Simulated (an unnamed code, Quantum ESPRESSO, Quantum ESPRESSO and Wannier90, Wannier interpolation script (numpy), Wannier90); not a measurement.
# PtRh: spin Hall conductivity from Wannier functions

Wanted: a Wannier model of PtRh with spin–orbit coupling and its spin Hall conductivity.

Calculated with Quantum ESPRESSO and Wannier90; PBEsol, plane waves, spinors with spin–orbit coupling; Wannier interpolation.

### Step 1. Set-up

The structure is trigonal, space group R-3m (No. 166). The conventional cell has a = 2.741 Å, b = 2.741 Å, c = 13.429 Å, α = 90.00°, β = 90.00°, γ = 120.00°. Rh has 6 Rh at 2.74 Å and 6 Pt at 2.74 Å nearest. Nearest to Pt lie 6 Pt at 2.74 Å and 6 Rh at 2.74 Å. Farther neighbours are not listed.

The cell is taken from the Materials Project. The cell comes from a database of computed structures and need not be a phase that has been made.

### Step 2. SCF on spinors

Without spin–orbit coupling the spin Hall conductivity of a non-magnetic crystal vanishes, so the run uses two-component states. It also sets the energy scale for the windows of the Wannier step.

scf.in reads:

```
&control
  calculation = 'scf', prefix = 'w', outdir = './tmp', pseudo_dir = './pseudo'
/
&system
  ibrav = 0, nat = 2, ntyp = 2
  ecutwfc = 75
  occupations = 'smearing', smearing = 'fd', degauss = 0.003675
  nbnd = 55
  noncolin = .true., lspinorb = .true.
/
&electrons
  conv_thr = 1e-09, mixing_beta = 0.4, mixing_mode = 'plain', electron_maxstep = 100
/
CELL_PARAMETERS angstrom
 1.37026066 0.79112036 4.47624002
 -1.37026066 0.79112036 4.47624002
 0.00000000 -1.58224072 4.47624002
ATOMIC_SPECIES
 Rh 1.0 Rh.upf
 Pt 1.0 Pt.upf
ATOMIC_POSITIONS crystal
 Rh 0.50000000 0.50000000 0.50000000
 Pt 0.00000000 0.00000000 0.00000000
K_POINTS automatic
 9 9 9 0 0 0
```

Run with:

```
> OMP_NUM_THREADS=1 mpirun -n 2 pw.x -nk 2 -in scf.in > scf.out
```

Output:

```text
[excerpt: banner, timings and solver notes left out]
Program PWSCF v.7.5 starts
     bravais-lattice index     =            0
     lattice parameter (alat)  =       8.9718  a.u.
     unit-cell volume          =     196.4749 (a.u.)^3
     number of atoms/cell      =            2
     number of atomic types    =            2
     number of electrons       =        35.00
     number of Kohn-Sham states=           55
     kinetic-energy cutoff     =      75.0000  Ry
     charge density cutoff     =     300.0000  Ry
     scf convergence threshold =      1.0E-09
     mixing beta               =       0.4000
     number of iterations used =            8  plain     mixing
     Exchange-correlation= PBESOL
                           (   1   4  10   8   0   0   0)
     Non magnetic calculation with spin-orbit
     celldm(1)=   8.971764  celldm(2)=   0.000000  celldm(3)=   0.000000
     celldm(4)=   0.000000  celldm(5)=   0.000000  celldm(6)=   0.000000
     crystal axes: (cart. coord. in units of alat)
               a(1) = (   0.288619   0.166634   0.942832 )
               a(2) = (  -0.288619   0.166634   0.942832 )
               a(3) = (   0.000000  -0.333268   0.942832 )
     reciprocal axes: (cart. coord. in units 2 pi/alat)
               b(1) = (  1.732391  1.000196  0.353545 )
               b(2) = ( -1.732391  1.000196  0.353545 )
               b(3) = (  0.000000 -2.000392  0.353545 )
     PseudoPot. # 1 for Rh read from file:
     ./pseudo/Rh.upf
     Pseudo is Norm-conserving + core correction, Zval = 17.0
     Generated using ONCVPSP code by D. R. Hamann
     PseudoPot. # 2 for Pt read from file:
     ./pseudo/Pt.upf
     Pseudo is Norm-conserving + core correction, Zval = 18.0
     Generated using ONCVPSP code by D. R. Hamann
     atomic species   valence    mass     pseudopotential
     Rh               17.00     1.00000     Rh( 1.00)
     Pt               18.00     1.00000     Pt( 1.00)
     12 Sym. Ops., with inversion, found
   Cartesian axes
     site n.     atom                  positions (alat units)
         1        Rh     tau(   1) = (   0.0000000   0.0000000   1.4142482  )
         2        Pt     tau(   2) = (   0.0000000   0.0000000   0.0000000  )
     number of k points=    85  Fermi-Dirac smearing, width (Ry)=  0.0037
                       cart. coord. in units 2pi/alat
        k(    1) = (   0.0000000   0.0000000   0.0000000), wk =   0.0013717
        k(    2) = (   0.0000000  -0.2222658   0.0392827), wk =   0.0082305
[... cut ...]
   -26.1503 -26.1503 -26.0787 -26.0787 -22.3704 -22.3704 -22.2391 -22.2391
    15.6973  15.6973  17.1034  17.1034  17.5577  17.5577  18.1896  18.1896
    19.1386  19.1386  20.1003  20.1003  20.2163  20.2163  20.5825  20.5825
    21.4172  21.4172  22.1039  22.1039  22.7181  22.7181  23.4334  23.4334
    36.0676  36.0676  37.1666  37.1666  38.7698  38.7698  39.8787  39.8787
    40.4488  40.4488  41.8287  41.8287  42.9238  42.9239  44.4602
          k =-0.0000 0.0000 0.4714 (  2151 PWs)   bands (ev):
   -75.9737 -75.9737 -55.7078 -55.7078 -41.1852 -41.1852 -26.2066 -26.2066
   -26.1596 -26.1596 -25.9645 -25.9645 -22.3256 -22.3256 -22.1299 -22.1299
    14.2524  14.2524  16.6216  16.6216  18.3697  18.3697  18.4510  18.4510
    19.4997  19.4997  19.5604  19.5604  20.1099  20.1099  20.4054  20.4054
    21.0279  21.0279  21.5626  21.5626  21.9820  21.9820  22.1840  22.1840
    35.7847  35.7847  37.6617  37.6617  38.7564  38.7564  40.2793  40.2793
    44.5058  44.5058  45.5349  45.5349  46.0757  46.0758  46.4214
          k =-0.0000 1.7781 0.1571 (  2148 PWs)   bands (ev):
   -75.9706 -75.9706 -55.7008 -55.7008 -41.1944 -41.1944 -26.2407 -26.2407
   -26.1534 -26.1534 -25.9999 -25.9999 -22.3344 -22.3344 -22.1658 -22.1658
    14.7341  14.7341  16.9562  16.9562  18.1170  18.1170  18.2832  18.2832
    19.0922  19.0922  19.7576  19.7576  20.1083  20.1083  20.6224  20.6224
    20.9206  20.9206  21.4371  21.4371  22.2737  22.2737  22.6790  22.6790
    36.5992  36.5992  37.3935  37.3935  39.2738  39.2738  40.4895  40.4895
    42.5091  42.5091  43.2715  43.2715  44.2662  44.2664  44.9163
     the Fermi energy is    22.7880 ev
!    total energy              =    -495.97634177 Ry
     estimated scf accuracy    <          6.9E-11 Ry
     smearing contrib. (-TS)   =      -0.00216890 Ry
     internal energy E=F+TS    =    -495.97417287 Ry
     The total energy is F=E-TS. E is the sum of the following terms:
     one-electron contribution =    -103.62684720 Ry
     hartree contribution      =      76.18931686 Ry
     xc contribution           =     -85.01627902 Ry
     ewald contribution        =    -383.52036350 Ry
     convergence has been achieved in  11 iterations
     XML data file, charge density, pseudopotentials, collected wavefunctions
     Called by init_run:
     Called by electrons:
     Called by c_bands:
     Called by *egterg:
     Called by h_psi:
                                        0.00s GPU  (    1502 calls)
     General routines
     Parallel routines
=------------------------------------------------------------------------------=
   JOB DONE.
=------------------------------------------------------------------------------=
=------------------------------------------------------------------------------=
   JOB DONE.
=------------------------------------------------------------------------------=
```

Wall time 6.8 min (2 MPI ranks of Arm Neoverse V2, shared host).

Read from the output:

* Fermi energy: 22.79 eV

The run, held to time reversal, converged; its Fermi energy lies at 22.79 eV on this program's zero.

### Step 3. Reference path

A path that lies mostly off the mesh serves as the test of the interpolation.

bands.in reads:

```
&control
  calculation = 'bands', prefix = 'w', outdir = './tmp', pseudo_dir = './pseudo', verbosity = 'low'
/
&system
  ibrav = 0, nat = 2, ntyp = 2
  ecutwfc = 75
  occupations = 'smearing', smearing = 'fd', degauss = 0.003675
  nbnd = 55
  noncolin = .true., lspinorb = .true.
/
&electrons
  conv_thr = 1e-09, mixing_beta = 0.4, mixing_mode = 'plain', electron_maxstep = 100, diago_full_acc = .true.
/
CELL_PARAMETERS angstrom
 1.37026066 0.79112036 4.47624002
 -1.37026066 0.79112036 4.47624002
 0.00000000 -1.58224072 4.47624002
ATOMIC_SPECIES
 Rh 1.0 Rh.upf
 Pt 1.0 Pt.upf
ATOMIC_POSITIONS crystal
 Rh 0.50000000 0.50000000 0.50000000
 Pt 0.00000000 0.00000000 0.00000000
K_POINTS crystal_b
6
 0.00000000 0.00000000 0.00000000 10
 0.50000000 0.50000000 0.50000000 10
 0.81250919 0.18749081 0.50000000 10
 0.50000000 -0.18749081 0.18749081 10
 0.50000000 0.00000000 0.00000000 10
 0.00000000 0.00000000 0.00000000 10
```

Run with:

```
> OMP_NUM_THREADS=1 mpirun -n 2 pw.x -nk 2 -in bands.in > bands.out
```

Output:

```text
[excerpt: banner, timings and solver notes left out]
[banner, memory and clock lines left out]
     bravais-lattice index     =            0
     lattice parameter (alat)  =       8.9718  a.u.
     unit-cell volume          =     196.4749 (a.u.)^3
     number of atoms/cell      =            2
     number of atomic types    =            2
     number of electrons       =        35.00
     number of Kohn-Sham states=           55
     kinetic-energy cutoff     =      75.0000  Ry
     charge density cutoff     =     300.0000  Ry
     Exchange-correlation= PBESOL
[...]
-75.9736 -75.9736 -55.7075 -55.7075 -41.1856 -41.1856 -26.3153 -26.3153
   -26.0602 -26.0602 -25.9647 -25.9647 -22.3062 -22.3062 -22.1290 -22.1290
    13.2115  13.2115  16.0930  16.0930  18.1827  18.1827  19.0749  19.0749
    19.3230  19.3230  19.6283  19.6283  19.8062  19.8062  21.5317  21.5317
    21.5801  21.5801  22.6483  22.6483  22.9580  22.9580  23.2796  23.2796
    29.9210  29.9210  37.2807  37.2807  38.1591  38.1591  41.9681  41.9681
    42.8859  42.8859  42.9564  42.9564  43.2681  43.2681  43.2854
     XML data file, pseudopotentials, collected wavefunctions
                                        0.00s GPU  (    1018 calls)
                                        0.00s GPU  (    1018 calls)
```

Run time: 2.4 min. Hardware: 2 MPI ranks; 4.7 min of CPU time.

### Step 4. States on the Wannier mesh

This interface needs every point of a uniform mesh, without symmetry, and many empty states for the outer window.

nscf.in reads:

```
&control
  calculation = 'nscf', prefix = 'w', outdir = './tmp', pseudo_dir = './pseudo', verbosity = 'low'
/
&system
  ibrav = 0, nat = 2, ntyp = 2
  ecutwfc = 75
  occupations = 'smearing', smearing = 'fd', degauss = 0.003675
  nbnd = 90
  noncolin = .true., lspinorb = .true.
  nosym = .true., noinv = .true.
/
&electrons
  conv_thr = 1e-09, mixing_beta = 0.4, mixing_mode = 'plain', electron_maxstep = 100, diago_full_acc = .true.
/
CELL_PARAMETERS angstrom
 1.37026066 0.79112036 4.47624002
 -1.37026066 0.79112036 4.47624002
 0.00000000 -1.58224072 4.47624002
ATOMIC_SPECIES
 Rh 1.0 Rh.upf
 Pt 1.0 Pt.upf
ATOMIC_POSITIONS crystal
 Rh 0.50000000 0.50000000 0.50000000
 Pt 0.00000000 0.00000000 0.00000000
K_POINTS crystal
216
 0.0000000000 0.0000000000 0.0000000000 0.00462963
 0.0000000000 0.0000000000 0.1666666667 0.00462963
 0.0000000000 0.0000000000 0.3333333333 0.00462963
 ... (the rest of the uniform mesh)
```

Run with:

```
> OMP_NUM_THREADS=1 mpirun -n 2 pw.x -nk 2 -in nscf.in > nscf.out
```

Output:

```text
[excerpt: banner, timings and solver notes left out]
[banner, memory and clock lines left out]
     bravais-lattice index     =            0
     lattice parameter (alat)  =       8.9718  a.u.
     unit-cell volume          =     196.4749 (a.u.)^3
     number of atoms/cell      =            2
     number of atomic types    =            2
     number of electrons       =        35.00
     number of Kohn-Sham states=           90
     kinetic-energy cutoff     =      75.0000  Ry
     charge density cutoff     =     300.0000  Ry
[...]
Dense  grid:    17255 G-vectors     FFT dimensions: (  50,  50,  50)
     The potential is recalculated from file :
     ./tmp/w.save/charge-density
     Starting wfcs are   40 randomized atomic wfcs +   50 random wfcs
     Band Structure Calculation
     End of band structure calculation
     Number of k-points >= 100: set verbosity='high' to print the bands.
     the Fermi energy is    22.7556 ev
     (compare with:    22.7880 eV, computed in scf)
     XML data file, pseudopotentials, collected wavefunctions
                                        0.00s GPU  (    4019 calls)
                                        0.00s GPU  (    4019 calls)
```

Wall time 20 min (2 MPI ranks).

### Step 5. The interface to Wannier90

Overlaps between neighbouring points give spreads and the position operator; the spin matrices serve the spin current.

pw2wan.in reads:

```
&inputpp
  outdir = './tmp', prefix = 'w', seedname = 'w'
  write_mmn = .true., write_amn = .true., write_spn = .true., spn_formatted = .true.
/
```

Run with:

```
> OMP_NUM_THREADS=1 mpirun -n 2 pw2wannier90.x -in pw2wan.in > pw2wannier90.out
```

Output:

```text
[excerpt: banner, timings and solver notes left out]
[banner, memory and clock lines left out]
     Reading nscf_save data
     ./tmp/w.save/
     IMPORTANT: XC functional enforced from input :
     Exchange-correlation= PBESOL
                           (   1   4  10   8   0   0   0)
     Any further DFT definition will be discarded
     Please, verify this is what you really want
     Reading collected, re-writing distributed wavefunctions
      Spin CASE ( non-collinear )
  Wannier mode is: standalone
  -----------------
  *** Reading nnkp
  -----------------
[...]
0.000000    0.000000    1.414248  1  1  1    1.000000
[... cut ...]
  *** Compute  A projections
  Number of local k points =      216
  AMN calculated
  ---------------
  *** Compute  M
  ---------------
  Number of local k points =      216
  MMN calculated
  ------------------
  *** Compute  Spin
  ------------------
  Number of local k points =      216
  SPIN calculated
  *** Orbital terms are not computed
  *** SHC terms are not computed
  ----------------
  *** Write bands
  ----------------
  *** Plot info is not printed
  *** Parity info is not printed
  ------------
  *** Stop pp
  ------------
     Internal routines:
     Internal routines:
```

Wall time 2.8 min (2 MPI ranks).

### Step 6. Subspace and localisation

Wannier90 first disentangles the subspace, then fixes the gauge.

w.win reads:

```
num_wann = 36
num_bands = 74
exclude_bands = 1-16
dis_win_max = 66.08
dis_froz_max = 25.79
dis_num_iter = 200
dis_conv_tol = 1e-7
dis_mix_ratio = 0.8
num_iter = 200
conv_tol = 1e-6
conv_window = 4
num_print_cycles = 50
guiding_centres = true
spinors = true
spn_formatted = true
write_u_matrices = true
begin projections
f=0.500000,0.500000,0.500000:s;p;d
f=0.000000,0.000000,0.000000:s;p;d
end projections
begin unit_cell_cart
ang
 1.37026066 0.79112036 4.47624002
 -1.37026066 0.79112036 4.47624002
 0.00000000 -1.58224072 4.47624002
end unit_cell_cart
begin atoms_frac
Rh 0.50000000 0.50000000 0.50000000
Pt 0.00000000 0.00000000 0.00000000
end atoms_frac
mp_grid = 6 6 6
begin kpoints
 0.0000000000 0.0000000000 0.0000000000
 0.0000000000 0.0000000000 0.1666666667
 0.0000000000 0.0000000000 0.3333333333
 ... (the rest of the uniform mesh)
end kpoints
```

Run with:

```
> OMP_NUM_THREADS=1 mpirun -n 2 wannier90.x w > wannier90.out
```

Output:

```text
[excerpt: banners, tables of k-points and intermediate centres left out]
                                    SYSTEM
                                    ------
                              Lattice Vectors (Ang)
                    a_1     1.370261   0.791120   4.476240
                    a_2    -1.370261   0.791120   4.476240
                    a_3     0.000000  -1.582241   4.476240
                   Unit Cell Volume:      29.11457  (Ang^3)
                        Reciprocal-Space Vectors (Ang^-1)
                    b_1     2.292697   1.323689   0.467892
                    b_2    -2.292697   1.323689   0.467892
                    b_3    -0.000000  -2.647379   0.467892
 *----------------------------------------------------------------------------*
 |   Site       Fractional Coordinate          Cartesian Coordinate (Ang)     |
 +----------------------------------------------------------------------------+
 | rh   1   0.50000   0.50000   0.50000   |    0.00000   0.00000   6.71436    |
 | pt   1   0.00000   0.00000   0.00000   |    0.00000   0.00000   0.00000    |
 *----------------------------------------------------------------------------*
                                ------------
                                K-POINT GRID
[... cut ...]
  WF centre and spread   18  (  0.019495, -0.067154,  6.711260 )     0.74591193
  WF centre and spread   19  ( -0.611905, -0.241741,  0.075410 )     1.09979929
  WF centre and spread   20  (  0.555107, -0.290329, -0.378285 )     1.07031982
  WF centre and spread   21  ( -0.024738, -0.112813, -0.664937 )     1.16362625
  WF centre and spread   22  (  0.353737, -0.115740,  0.589141 )     1.11969173
  WF centre and spread   23  (  0.664919, -0.111496,  0.067236 )     1.07974732
  WF centre and spread   24  ( -0.620753, -0.214925, -0.301958 )     1.04203248
  WF centre and spread   25  ( -0.171831,  0.683560, -0.036050 )     1.11715572
  WF centre and spread   26  (  0.070244,  0.685494, -0.268673 )     1.08409428
  WF centre and spread   27  ( -0.003166,  0.020225,  0.589210 )     1.12368084
  WF centre and spread   28  (  0.023490, -0.000262, -0.214702 )     0.91843376
  WF centre and spread   29  (  0.020558, -0.011515, -0.095208 )     0.84390241
  WF centre and spread   30  ( -0.359317,  0.029335,  0.361181 )     1.02590037
  WF centre and spread   31  ( -0.002138,  0.062964, -0.030709 )     0.83029327
  WF centre and spread   32  (  0.022067,  0.153849,  0.193626 )     0.92146472
  WF centre and spread   33  (  0.012282, -0.479920,  0.073319 )     1.03393433
  WF centre and spread   34  (  0.012656, -0.391529,  0.028861 )     1.01733838
  WF centre and spread   35  (  0.115924,  0.191148,  0.017979 )     0.90894624
  WF centre and spread   36  ( -0.058919,  0.143969, -0.012066 )     0.86995794
  Sum of centres and spreads ( -0.001557, -0.005751,120.859838 )    36.39413533
         Spreads (Ang^2)       Omega I      =    28.151374968
        ================       Omega D      =     0.023012794
                               Omega OD     =     8.219747238
    Final Spread (Ang^2)       Omega Total  =    36.394135001
 Writing checkpoint file w.chk... done
 *---------------------------------------------------------------------------*
 |                               PLOTTING                                    |
 *---------------------------------------------------------------------------*
 *===========================================================================*
 *===========================================================================*
 All done: wannier90 exiting
```

Wannier90's subspace iteration was stopped at its cap, which is common practice; the check of the interpolation is the first test of the model.

Numbers from this step:

| Property | Result |
| --- | --- |
| gauge-invariant spread | 28.15 Å² |
| diagonal spread | 0.02301 Å² |
| off-diagonal spread | 8.220 Å² |
| total spread | 36.39 Å² |

[end of part 1 of 2]

[Logs and program files are shortened in this print: banners, set-up blocks, solver, clock and traceback lines can be left out without a mark of their own.]

[Logs are printed without paths, hosts, clocks, repeated set-up lines and the standing remarks that a program may print on its own settings, such as how far it seeks lower states.]

[Hosts, paths, dates, database ids (printed as entryN), source tags and the programs' standing remarks are cut or masked in the printed files.]

[Where a cell is said to come from a database of computed structures, the database is the Materials Project.]

[Lattice constants of own cells that a recipe calls measured were typed without a cited source.]
